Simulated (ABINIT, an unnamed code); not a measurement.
LiF (Griceite), treated twice.

It takes space group Fm-3m (No. 225, cubic). The conventional cell has a = 4.028 Å, b = 4.028 Å, c = 4.028 Å, α = 90.00°, β = 90.00°, γ = 90.00°. Nearest to Li lie 6 F at 2.01 Å. Nearest to F lie 6 Li at 2.01 Å. Farther neighbours and most contacts between anions are not listed.

```
Li F
1.0
     0.00000    2.01400    2.01400
     2.01400    0.00000    2.01400
     2.01400    2.01400    0.00000
Li F
1 1
Direct
  0.00000 0.00000 0.00000
  0.50000 0.50000 0.50000
```

The cell and positions come from the Crystallography Open Database and are kept as given unless a step says otherwise.

The first (ABINIT, G0W0 on PBE, norm-conserving files, 8×8×8 mesh, 126 bands, screening to 283 eV, Godby-Needs plasmon pole) moved the gap on the mesh from 9.11 eV to 13.42 eV.

What gap does the second give (ABINIT, G0W0 on PBE, norm-conserving files, 8×8×8 mesh, 126 bands, screening to 283 eV, contour deformation)?

13.38 eV, that is −0.04 eV from the first. These two treatments agree here; that need not hold for other pole counts or grids.

In the G0W0 run levels were corrected at 1 k point alone, so a gap called «on the mesh» is the least over those, and an edge elsewhere would be missed.

Wall times in the study that this comes from, which may hold more runs than are used here (ABINIT, PBE, LiF, 2 atoms, k-mesh 8×8×8, cutoff 36 Ha), all on 8 MPI ranks of AMD EPYC 7B13 (Zen 3), shared host:

| run | bands | screening cutoff | frequencies | wall time |
| --- | --- | --- | --- | --- |
| SCF | – | – | – | 3.5 s |
| states at fixed density | 309 | – | – | 7 s |
| screening | 126 | 10.4 Ha | plasmon pole | 2 min |
| G0W0 self-energy | 126 | 10.4 Ha | plasmon pole | 7.5 s |
| screening | 126 | 10.4 Ha | – | 3.9 min |
| G0W0 self-energy | 126 | 10.4 Ha | contour deformation | 4.9 s |

Each time is that of one step. Some steps read the files of earlier runs, which need not all be listed here.

[Paths, hosts, dates, memory and timing lines, banners, echoed tables and standing remarks are left out of the program output.]

[Logs are printed without paths, hosts, clocks, repeated set-up lines and the standing remarks that a program may print on its own settings, such as how far it seeks lower states.]

[Runs of the session that timed out or met a known fault of the program may be left out.]

[Hosts, paths, dates, database ids (printed as entryN), source tags and the programs' standing remarks are cut or masked in the printed files.]

[G0W0 gaps are taken among the corrected bands and points alone; a level outside them can change the order at an edge.]

[Where the unnamed code stands beside ABINIT at settings called matched, ABINIT's density can come from a denser mesh and the files from another edition; pairs whose starting gaps differed by over 0.03 eV were left out, so agreement reads better than it is.]
